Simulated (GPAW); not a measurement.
# O K-edge XANES of InHO2 (Pnnm)

What does one-electron theory with a core hole give for the O K edge of InHO2 (Pnnm)?

Main program and level: GPAW 26.7.0; X-ray absorption from dipole matrix elements to empty bands, plane-wave PAW LDA.

**1. Set-up**

It takes space group Pnnm (No. 58, orthorhombic). Conventional cell: a = 4.524 Å, b = 5.281 Å, c = 3.289 Å, α = 90.00°, β = 90.00°, γ = 90.00°. In has 6 O at 2.19 Å nearest. Nearest to O lie 1 H at 1.21 Å and 3 In at 2.19 Å. Nearest to H lie 2 O at 1.21 Å. Farther neighbours and most contacts between anions are not listed.

As a file:

```xyz
8
Lattice="4.5239 0.0000 0.0000 0.0000 5.2806 0.0000 0.0000 0.0000 3.2885" Properties=species:S:1:pos:R:3 pbc="T T T"
In    0.0000    0.0000    0.0000
In    2.2620    2.6403    1.6443
O     3.5271    3.3301    0.0000
O     0.9968    1.9505    0.0000
O     3.2588    0.6898    1.6443
O     1.2651    4.5908    1.6443
H     0.0000    2.6403    0.0000
H     2.2620    0.0000    1.6443
```

**2. The field without a hole**

A plain self-consistent run shows whether there is a gap, which decides the set-up of the core-hole run.

The input, scf.py:

```python
import numpy as np
from ase import Atoms
from ase.parallel import parprint, paropen
from gpaw import GPAW, PW, FermiDirac, Mixer, MixerDif, setup_paths
from gpaw.test import gen
setup_paths.insert(0, '.')
gen('O', name='nch1s', xcname='LDA', corehole=(1, 0, 0), write_xml=True)
from gpaw.mpi import world
world.barrier()

atoms = Atoms('In2O4H2',
    cell=[[4.52393272, 0, 0],
     [0, 5.28057867, 0],
     [0, 0, 3.28850539]],
    scaled_positions=[[0, 0, 0],
     [0.5, 0.5, 0.5],
     [0.77965593, 0.63063137, 0],
     [0.22034407, 0.36936863, 0],
     [0.72034407, 0.13063137, 0.5],
     [0.27965593, 0.86936863, 0.5],
     [0, 0.5, 0],
     [0.5, 0, 0.5]],
    pbc=True)
atoms.calc = calc = GPAW(legacy_gpaw=True, mode=PW(500, force_complex_dtype=True), xc='LDA', setups={2: 'nch1s'},
    kpts={'size': (6, 5, 8), 'gamma': True}, occupations=FermiDirac(0.05),
    charge=0, mixer=Mixer(0.1, 5, 50), maxiter=150,
    convergence={'density': 0.0001, 'eigenstates': 1e-6}, txt='scf.txt')
energy = atoms.get_potential_energy() + calc.get_reference_energy()
ef = calc.get_fermi_level()
out = dict(energy=energy, fermi=ef, forces=atoms.get_forces().tolist())
parprint(f'all-electron energy {energy:.4f} eV, Fermi level {ef:.4f} eV')
ev = np.array([[calc.get_eigenvalues(k, s) for k in range(len(calc.get_ibz_k_points()))] for s in range(calc.get_number_of_spins())])
out['homo'], out['lumo'], out['counts'] = ev[ev < ef].max(), ev[ev > ef].min(), sorted(set((ev < ef).sum((0, 2)).tolist()))
out['filled'] = (ev[:, 0] < ef).sum(1).tolist()
import json
with paropen('out.json', 'w') as f:
    json.dump(out, f)
```

Started as:

```
OMP_NUM_THREADS=1 mpirun -n 4 gpaw python scf.py
```

Numbers of over 12 decimals in the logs are rounded to 6 here.

The program printed:

```text
Input parameters:
  convergence: {density: 0.0001,
                eigenstates: 1e-06}
  kpts: {gamma: True,
         size: (6, 5, 8)}
  maxiter: 150
  mixer: {backend: pulay,
          beta: 0.1,
          method: separate,
          nmaxold: 5,
          weight: 50}
  mode: {ecut: 500.0,
         force_complex_dtype: True,
         name: pw}
  occupations: {fixmagmom: False,
                name: fermi-dirac,
                width: 0.05}
  setups: {2: nch1s}

Initialize ...

[... PAW data sets ...]

Reference energy: -327804.471033  # eV

Spin-paired calculation

[... convergence settings ...]
Symmetries present (total): 2
  [... symmetry matrices ...]

240 k-points: 6 x 5 x 8 Monkhorst-Pack grid + [1/12,0.000000,1/16]
80 k-points in the irreducible part of the Brillouin zone
       k-points in crystal coordinates                weights
   0:     0.00000000    0.00000000    0.00000000          1/240
   1:     0.00000000    0.00000000    0.12500000          2/240
   2:     0.00000000    0.00000000    0.25000000          2/240
   3:     0.00000000    0.00000000    0.37500000          2/240
   4:     0.00000000    0.00000000    0.50000000          1/240
   5:     0.00000000    0.20000000    0.00000000          2/240
   6:     0.00000000    0.20000000    0.12500000          4/240
   7:     0.00000000    0.20000000    0.25000000          4/240
   8:     0.00000000    0.20000000    0.37500000          4/240
   9:     0.00000000    0.20000000    0.50000000          2/240
          ...
  79:     0.50000000    0.40000000    0.50000000          2/240

Wave functions: Plane wave expansion
  Cutoff energy: 500.000 eV
  Number of coefficients (min, max): 1968, 2028
  Pulay-stress correction: 0.000000 eV/Ang^3 (de/decut=0.000000)
  Using FFTW library
  Wavefunction extrapolation:
    Improved wavefunction reuse through dual PAW basis

Occupation numbers: Fermi-Dirac:
  width: 0.0500  # eV

Eigensolver
   Davidson(niter=2)

Densities:
  Coarse grid: 24*28*18 grid
  Fine grid: 48*56*36 grid
  Total Charge: 0.000000

Density mixing:
  Method: separate
  Backend: pulay
  Linear mixing parameter: 0.1
  old densities: 5
  Width of damping distribution: 1.1
  Damping of long wavelength oscillations: 50

[... Hamiltonian set-up ...]
Number of atoms: 8
Number of atomic orbitals: 36
Number of bands in calculation: 36
Number of valence electrons: 52
Bands to converge: occupied

... initialized

Initializing position-dependent things.

Density initialized from atomic densities
Creating initial wave functions:
  36 bands from LCAO basis set

Positions:
   0 In     0.000000    0.000000    0.000000    ( 0.0000,  0.0000,  0.0000)
   1 In     2.261966    2.640289    1.644253    ( 0.0000,  0.0000,  0.0000)
   2 O      3.527111    3.330099    0.000000    ( 0.0000,  0.0000,  0.0000)
   3 O      0.996822    1.950480    0.000000    ( 0.0000,  0.0000,  0.0000)
   4 O      3.258788    0.689809    1.644253    ( 0.0000,  0.0000,  0.0000)
   5 O      1.265145    4.590769    1.644253    ( 0.0000,  0.0000,  0.0000)
   6 H      0.000000    2.640289    0.000000    ( 0.0000,  0.0000,  0.0000)
   7 H      2.261966    0.000000    1.644253    ( 0.0000,  0.0000,  0.0000)

Unit cell:
           periodic     x           y           z      points  spacing
  1. axis:    yes    4.523933    0.000000    0.000000    24     0.1885
  2. axis:    yes    0.000000    5.280579    0.000000    28     0.1886
  3. axis:    yes    0.000000    0.000000    3.288505    18     0.1827

  Lengths:   4.523933   5.280579   3.288505
  Angles:   90.000000  90.000000  90.000000

Effective grid spacing dv^(1/3) = 0.1866

iter:   1   -52.954461
iter:   2   -50.471904   -1.17  -0.93
iter:   3   -47.999508   -0.72  -1.04
iter:   4   -47.894931   -2.43  -1.41
iter:   5   -47.860723   -2.73  -1.77
iter:   6   -47.862563   -3.21  -2.59
iter:   7   -47.854889c  -3.85  -2.41
iter:   8   -47.854695c  -4.67  -3.02
iter:   9   -47.854783c  -5.17  -3.35
iter:  10   -47.854649c  -5.45  -3.38
iter:  11   -47.854653c  -6.13c -4.03c

Converged after 11 iterations.

Dipole moment: (0.000000, -0.000000, -0.000000) |e|*Ang

Energy contributions relative to reference atoms: (reference = -327804.471033)

Kinetic:        +72.518456
Potential:      -66.549591
External:        +0.000000
XC:             -53.833626
Entropy (-ST):   -0.000000
Local:           +0.010108
SIC:             +0.000000
--------------------------
Free energy:    -47.854653
Extrapolated:   -47.854653

Showing only first 2 kpts
 Kpt  Band  Eigenvalues  Occupancy
  0    24      4.34826    2.00000
  0    25      4.41791    2.00000
  0    26      6.31749    0.00000
  0    27     11.04502    0.00000

  1    24      4.10279    2.00000
  1    25      4.30041    2.00000
  1    26      7.04428    0.00000
  1    27     11.27619    0.00000

Fermi level: 5.44552

Gap: 1.900 eV
Transition (v -> c):
  (s=0, k=0, n=25, [0.00, 0.00, 0.00]) -> (s=0, k=0, n=26, [0.00, 0.00, 0.00])
No difference between direct/indirect transitions

Forces in eV/Ang:
  0 In    0.00000    0.00000    0.00000
  1 In   -0.00000   -0.00000    0.00000
  2 O    -0.15192    0.08480    0.00000
  3 O     0.15192   -0.08480    0.00000
  4 O     0.15192    0.08480    0.00000
  5 O    -0.15192   -0.08480    0.00000
  6 H     0.00000   -0.00000    0.00000
  7 H     0.00000    0.00000    0.00000
Scalar-relativistic atomic LDA calculation for O (Oxygen, Z=8)
Core hole in 1s state (1s occupation: 2.0)
300 radial gridpoints.
|------------------------------------------------|
|------------------------------------------------|
[... the atom generator's iteration count ...]

Energy contributions:
-------------------------
Kinetic:      +74.266897
XC:            -7.772280
Potential:   -141.018865
-------------------------
Total:        -74.524248

state      eigenvalue         ekin         rmax
-----------------------------------------------
1s^2.0 :   -18.772897    28.821965        0.130
2s^2.0 :    -0.872866     3.204810        0.874
2p^4.0 :    -0.337925     2.553337        0.813
-----------------------------------------------
(units: Bohr and Hartree)

Generating PAW setup
Kinetic energy of the core from tauc = 57.689706
Cutoffs:
rc(s)=1.300
rc(p)=1.130
rc(d)=1.170
rc(vbar)=1.300
rc(comp)=1.260
rc(nct)=1.300

Kinetic energy of the core states: 57.643930
Charge: 0.0
Core electrons: 2.0
Valence electrons: 6.0
Pseudo-core charge: 0.000776
Shape function alpha=6.299
Pseudo-electron charge 5.666261
state    eigenvalue         norm
--------------------------------
2s(2) :    -0.872866     1.079797
*s    :     0.127134
2p(4) :    -0.337925     0.876472
*p    :     0.662075
*d    :     0.000000
--------------------------------

Diagonalizing with gridspacing h=0.050

state   all-electron     PAW
-------------------------------
2s:      -0.872866    -0.873954
2p:      -0.337925    -0.341740
*d:                    0.050276
*f:                    0.077289
-------------------------------
all-electron energy -327852.3257 eV, Fermi level 5.4455 eV
```

The job ended after 25 s (4 MPI ranks of Intel Xeon Platinum 8375C at 2.90GHz (Ice Lake), shared host; peak memory 0.23 GiB).

The mesh shows a gap of 1.90 eV, so the hole is first treated in a charged cell, without the excited electron.

**3. Spectrum without a core hole, O atom 3**

This cheap baseline ignores the attraction of the hole: it shows the absorber's empty states as they are in the ground state. The data set with a hole of occupation 0 only carries the core orbital.

The absorber has 1 H at 1.21 Å and 3 In at 2.19 Å (distorted tetrahedral, site symmetry m).

The input, xas.py:

```python
import numpy as np
from ase import Atoms
from ase.parallel import parprint, paropen
from gpaw import GPAW, PW, FermiDirac, Mixer, MixerDif, setup_paths
from gpaw.test import gen
setup_paths.insert(0, '.')
gen('O', name='nch1s', xcname='LDA', corehole=(1, 0, 0), write_xml=True)
from gpaw.mpi import world
world.barrier()

atoms = Atoms('In2O4H2',
    cell=[[4.52393272, 0, 0],
     [0, 5.28057867, 0],
     [0, 0, 3.28850539]],
    scaled_positions=[[0, 0, 0],
     [0.5, 0.5, 0.5],
     [0.77965593, 0.63063137, 0],
     [0.22034407, 0.36936863, 0],
     [0.72034407, 0.13063137, 0.5],
     [0.27965593, 0.86936863, 0.5],
     [0, 0.5, 0],
     [0.5, 0, 0.5]],
    pbc=True)
atoms.calc = calc = GPAW(legacy_gpaw=True, mode=PW(500, force_complex_dtype=True), xc='LDA', setups={2: 'nch1s'},
    kpts={'size': (6, 5, 8), 'gamma': True}, occupations=FermiDirac(0.02),
    charge=0, mixer=Mixer(0.1, 5, 50), maxiter=150,
    convergence={'density': 0.0001, 'eigenstates': 1e-6}, txt='scf.txt')
energy = atoms.get_potential_energy() + calc.get_reference_energy()
ef = calc.get_fermi_level()
out = dict(energy=energy, fermi=ef, forces=atoms.get_forces().tolist())
parprint(f'all-electron energy {energy:.4f} eV, Fermi level {ef:.4f} eV')
ev = np.array([[calc.get_eigenvalues(k, s) for k in range(len(calc.get_ibz_k_points()))] for s in range(calc.get_number_of_spins())])
out['homo'], out['lumo'], out['counts'] = ev[ev < ef].max(), ev[ev > ef].min(), sorted(set((ev < ef).sum((0, 2)).tolist()))
out['filled'] = (ev[:, 0] < ef).sum(1).tolist()

from ase.units import Ha
from gpaw.xas import dipole_matrix_elements
nb = int(calc.get_number_of_electrons() / 2) + 50
top, nb = nb, nb + 8 + nb // 12
nscf = calc.fixed_density(kpts={'size': (5, 4, 7), 'gamma': True}, nbands=nb,
    convergence={'bands': top, 'eigenstates': 5e-3}, maxiter=60, txt='nscf.txt')
cell = atoms.cell.array
ops = [cell.T @ U.T @ np.linalg.inv(cell.T) for U in nscf.wfs.kd.symmetry.op_scc]
filled = [26]  # bands filled in the ground state, by spin
E = np.arange(-25, 34, 0.1)
fwhm = np.interp(E, [4, 25], [0.9, 3.5])
Y, X, zero, highest = 0, 0, 1e9, 1e9
for spin in range(nscf.get_number_of_spins()):
    wfs = nscf.wfs
    mine = wfs.bd.get_slice()  # this rank's bands
    A = dipole_matrix_elements(wfs.setups[2])
    eps = np.zeros((wfs.kd.nibzkpts, nb))
    d = np.zeros((3, A.shape[1], wfs.kd.nibzkpts, nb), complex)
    for kpt in wfs.kpt_u:
        if kpt.s == spin and 2 in kpt.P_ani:
            eps[kpt.k, mine] = kpt.eps_n * Ha
            d[:, :, kpt.k, mine] = (kpt.weight * wfs.nspins / 2) ** 0.5 * np.inner(A, kpt.P_ani[2])
    world.sum(eps)
    world.sum(d)
    T = np.einsum('amkn,bmkn->abkn', d, d.conj()).real
    T = sum(np.einsum('ai,ijkn,bj->abkn', R, T, R) for R in ops) / len(ops)
    empty = np.ones_like(eps, bool) & (np.arange(nb) >= filled[spin])
    zero, highest = min(zero, eps[empty].min()), min(highest, eps[:, top - 1].min())
    lines = [(eps, T, empty)] if spin == 0 else lines + [(eps, T, empty)]
for eps, T, empty in lines:
    f = np.einsum('aakn->akn', T).reshape(3, -1)
    x = eps.ravel() - zero
    w = np.interp(x, E, fwhm) / 2.35482
    g = np.exp(-0.5 * ((E[:, None] - x) / w) ** 2) / (w * (2 * np.pi) ** 0.5)
    Y = Y + (f * empty.ravel()) @ g.T
    X = X + (f * ~empty.ravel()) @ g.T
out.update(E=E.round(2).tolist(), xas=Y.tolist(), xes=X.tolist(), zero=zero, valid=highest - zero, nk=len(eps), nb=nb)
for i in range(0, len(E), 10):
    parprint(f'{E[i]:7.2f}', *(f'{v:10.3e}' for v in Y[:, i]))
import json
with paropen('out.json', 'w') as f:
    json.dump(out, f)
```

Started as:

```
OMP_NUM_THREADS=1 mpirun -n 4 gpaw python xas.py
```

The program printed:

```text
Input parameters:
  convergence: {density: 0.0001,
                eigenstates: 1e-06}
  kpts: {gamma: True,
         size: (6, 5, 8)}
  maxiter: 150
  mixer: {backend: pulay,
          beta: 0.1,
          method: separate,
          nmaxold: 5,
          weight: 50}
  mode: {ecut: 500.0,
         force_complex_dtype: True,
         name: pw}
  occupations: {fixmagmom: False,
                name: fermi-dirac,
[...]
*p    :     0.662075
*d    :     0.000000
--------------------------------

Diagonalizing with gridspacing h=0.050

state   all-electron     PAW
-------------------------------
2s:      -0.872866    -0.873954
2p:      -0.337925    -0.341740
*d:                    0.050276
*f:                    0.077289
-------------------------------
all-electron energy -327852.3257 eV, Fermi level 4.9197 eV
[...]
32.00  6.641e-05  8.450e-05  6.599e-05
  33.00  6.716e-05  7.227e-05  6.756e-05
[key lines of the parts left out:]
Converged after 11 iterations.
Dipole moment: (0.000000, 0.000000, -0.000000) |e|*Ang
Free energy:    -47.854653
Fermi level: 4.91972
```

Elapsed: 39 s, on 4 MPI ranks; peak memory 0.32 GiB; 2.6 min of CPU time.

The O K spectrum, O atom 3, no core hole (energy from the lowest empty level; intensity scaled to a mean of 1 over the first 20 eV; polarised curves are means over the symmetry-equivalent atoms):

```
E (eV)  isotropic  ε ∥ x  ε ∥ y  ε ∥ z
  -2.0       0.00   0.00   0.00   0.00
  -1.5       0.00   0.00   0.00   0.00
  -1.0       0.00   0.00   0.00   0.00
  -0.5       0.00   0.00   0.00   0.00
   0.0       0.00   0.01   0.00   0.00
   0.5       0.03   0.04   0.02   0.02
   1.0       0.09   0.12   0.08   0.07
   1.5       0.18   0.21   0.18   0.15
   2.0       0.25   0.31   0.21   0.23
   2.5       0.42   0.47   0.33   0.46
   3.0       0.75   0.70   0.77   0.78
   3.5       1.22   1.03   1.21   1.41
   4.0       1.79   1.19   1.69   2.49
   4.5       1.61   0.97   1.66   2.20
   5.0       1.08   0.69   1.12   1.43
   5.5       0.67   0.46   0.63   0.92
   6.0       0.72   0.47   0.60   1.08
   6.5       0.95   0.57   0.80   1.49
   7.0       1.06   0.59   0.94   1.65
   7.5       1.25   0.74   1.18   1.84
   8.0       1.76   1.16   1.72   2.39
   8.5       2.22   1.62   2.33   2.71
   9.0       2.27   1.83   2.60   2.36
   9.5       2.02   1.81   2.46   1.79
  10.0       1.74   1.79   2.09   1.36
  10.5       1.61   2.01   1.75   1.08
  11.0       1.64   2.45   1.58   0.88
  11.5       1.74   2.93   1.56   0.72
  12.0       1.79   3.24   1.55   0.59
  12.5       1.69   3.16   1.43   0.49
  13.0       1.42   2.62   1.21   0.42
  13.5       1.07   1.85   0.98   0.40
  14.0       0.81   1.17   0.80   0.45
  14.5       0.67   0.76   0.70   0.55
  15.0       0.63   0.57   0.65   0.66
  15.5       0.61   0.49   0.64   0.70
  16.0       0.58   0.46   0.62   0.66
  16.5       0.53   0.44   0.59   0.57
  17.0       0.49   0.43   0.55   0.48
  17.5       0.46   0.43   0.52   0.42
  18.0       0.45   0.45   0.50   0.40
  18.5       0.45   0.48   0.47   0.40
  19.0       0.45   0.50   0.45   0.41
  19.5       0.45   0.51   0.44   0.41
  20.0       0.45   0.51   0.43   0.42
  20.5       0.46   0.50   0.43   0.43
  21.0       0.47   0.51   0.45   0.45
  21.5       0.49   0.52   0.48   0.47
  22.0       0.53   0.55   0.52   0.51
  22.5       0.57   0.59   0.56   0.56
  23.0       0.62   0.63   0.61   0.62
  23.5       0.68   0.67   0.66   0.71
  24.0       0.74   0.70   0.71   0.82
  24.5       0.81   0.73   0.75   0.96
  25.0       0.89   0.74   0.79   1.12
  25.5       0.96   0.75   0.83   1.28
  26.0       1.01   0.77   0.86   1.42
  26.5       1.05   0.78   0.88   1.50
  27.0       1.06   0.78   0.90   1.50
  27.5       1.05   0.79   0.93   1.42
  28.0       1.00   0.78   0.96   1.27
  28.5       0.95   0.77   0.99   1.09
  29.0       0.90   0.76   1.03   0.91
  29.5       0.86   0.75   1.06   0.77
  30.0       0.84   0.75   1.09   0.68
  30.5       0.83   0.74   1.09   0.66
  31.0       0.83   0.75   1.07   0.68
  31.5       0.84   0.75   1.03   0.72
  32.0       0.83   0.76   0.97   0.76
```

Main maxima below 24 eV (height): 4.1 eV (1.82), 8.8 eV (2.30) and 12.0 eV (1.79). A K edge sees empty p states on the absorber.

The same matrix elements for filled bands give the O K emission of O atom 3 (ground-state approximation; energy from the lowest empty level, largest value 1):

```
E (eV)  emission
-24.00      0.00
-23.25      0.00
-22.50      0.00
-21.75      0.00
-21.00      0.00
-20.25      0.00
-19.50      0.00
-18.75      0.00
-18.00      0.00
-17.25      0.00
-16.50      0.00
-15.75      0.00
-15.00      0.00
-14.25      0.01
-13.50      0.03
-12.75      0.01
-12.00      0.00
-11.25      0.00
-10.50      0.00
 -9.75      0.00
 -9.00      0.00
 -8.25      0.04
 -7.50      0.28
 -6.75      0.28
 -6.00      0.18
 -5.25      0.25
 -4.50      0.41
 -3.75      0.52
 -3.00      0.68
 -2.25      0.97
 -1.50      0.19
 -0.75      0.00
  0.00      0.00
  0.75      0.00
  1.50      0.00
  2.25      0.00
  3.00      0.00
```

Emission maxima: -7.2 eV (0.33) and -2.4 eV (1.00).

**4. Reference energy of the supercell**

The photon energy needs a difference of total energies, so the cell and mesh of the coming hole run are first run without a hole.

Edit scf.py of step 2 so:

```diff
@@ -10,17 +10,25 @@
 
-atoms = Atoms('In2O4H2',
-    cell=[[4.52393272, 0, 0],
-     [0, 5.28057867, 0],
-     [0, 0, 3.28850539]],
+atoms = Atoms('In4O8H4',
+    cell=[[-4.52393272, 0, -3.28850539],
+     [4.52393272, 0, -3.28850539],
+     [0, -5.28057867, -3.28850539]],
     scaled_positions=[[0, 0, 0],
-     [0.5, 0.5, 0.5],
-     [0.77965593, 0.63063137, 0],
-     [0.22034407, 0.36936863, 0],
-     [0.72034407, 0.13063137, 0.5],
-     [0.27965593, 0.86936863, 0.5],
-     [0, 0.5, 0],
-     [0.5, 0, 0.5]],
+     [0.5, 0.5, 0],
+     [0.75, 0.25, 0.5],
+     [0.25, 0.75, 0.5],
+     [0.92548772, 0.70514365, 0.36936863],
+     [0.42548772, 0.20514365, 0.36936863],
+     [0.07451228, 0.29485635, 0.63063137],
+     [0.57451228, 0.79485635, 0.63063137],
+     [0.45514365, 0.17548772, 0.86936863],
+     [0.95514365, 0.67548772, 0.86936863],
+     [0.04485635, 0.32451228, 0.13063137],
+     [0.54485635, 0.82451228, 0.13063137],
+     [0.25, 0.25, 0.5],
+     [0.75, 0.75, 0.5],
+     [0.5, 0, 0],
+     [0, 0.5, 0]],
     pbc=True)
-atoms.calc = calc = GPAW(legacy_gpaw=True, mode=PW(500, force_complex_dtype=True), xc='LDA', setups={2: 'nch1s'},
-    kpts={'size': (6, 5, 8), 'gamma': True}, occupations=FermiDirac(0.05),
+atoms.calc = calc = GPAW(legacy_gpaw=True, mode=PW(500, force_complex_dtype=True), xc='LDA', setups={4: 'nch1s'},
+    kpts={'size': (4, 4, 4), 'gamma': True}, occupations=FermiDirac(0.02),
     charge=0, mixer=Mixer(0.1, 5, 50), maxiter=150,
```

Started as:

```
OMP_NUM_THREADS=1 mpirun -n 4 gpaw python scf.py
```

The program printed:

```text
Input parameters:
  convergence: {density: 0.0001,
                eigenstates: 1e-06}
  kpts: {gamma: True,
         size: (4, 4, 4)}
  maxiter: 150
  mixer: {backend: pulay,
          beta: 0.1,
          method: separate,
          nmaxold: 5,
          weight: 50}
  mode: {ecut: 500.0,
         force_complex_dtype: True,
         name: pw}
  occupations: {fixmagmom: False,
                name: fermi-dirac,
[...]
<dir> UserWarning: Initial realspace grid (30,30,35) inconsistent with symmetries.
  warnings.warn(
<dir> UserWarning: Using symmetrized grid: (35,35,35).

  warnings.warn('Using symmetrized grid: ({},{},{}).\n'.format(*N_c))
<dir> UserWarning: Initial realspace grid (30,30,35) inconsistent with symmetries.
  warnings.warn(
<dir> UserWarning: Using symmetrized grid: (35,35,35).

  warnings.warn('Using symmetrized grid: ({},{},{}).\n'.format(*N_c))
all-electron energy -655704.6578 eV, Fermi level 4.9197 eV
[key lines of the parts left out:]
Converged after 12 iterations.
Dipole moment: (0.000000, 0.000000, 0.000000) |e|*Ang
Free energy:    -95.715718
Fermi level: 4.91974
```

Elapsed: 46 s, on 4 MPI ranks; peak memory 0.33 GiB; 3 min of CPU time.

Reference energy: -655704.658 eV with the cores included.

[end of part 1 of 2]

[Banner, clock and machine lines of the logs are left out without a mark of their own.]

[Logs are printed without paths, hosts, clocks, repeated set-up lines and the standing remarks that a program may print on its own settings, such as how far it seeks lower states.]

[Hosts, paths, dates, database ids (printed as entryN), source tags and the programs' standing remarks are cut or masked in the printed files.]

[Lists of maxima count a maximum above −3 eV only where it reaches 4 % of the highest in the window and stands out from its surroundings by 2 % of it (1.5 % where it reaches 55 %); shoulders and weaker maxima are passed over, and of the rest the first, up to two pre-edge ones and the few strongest are named.]
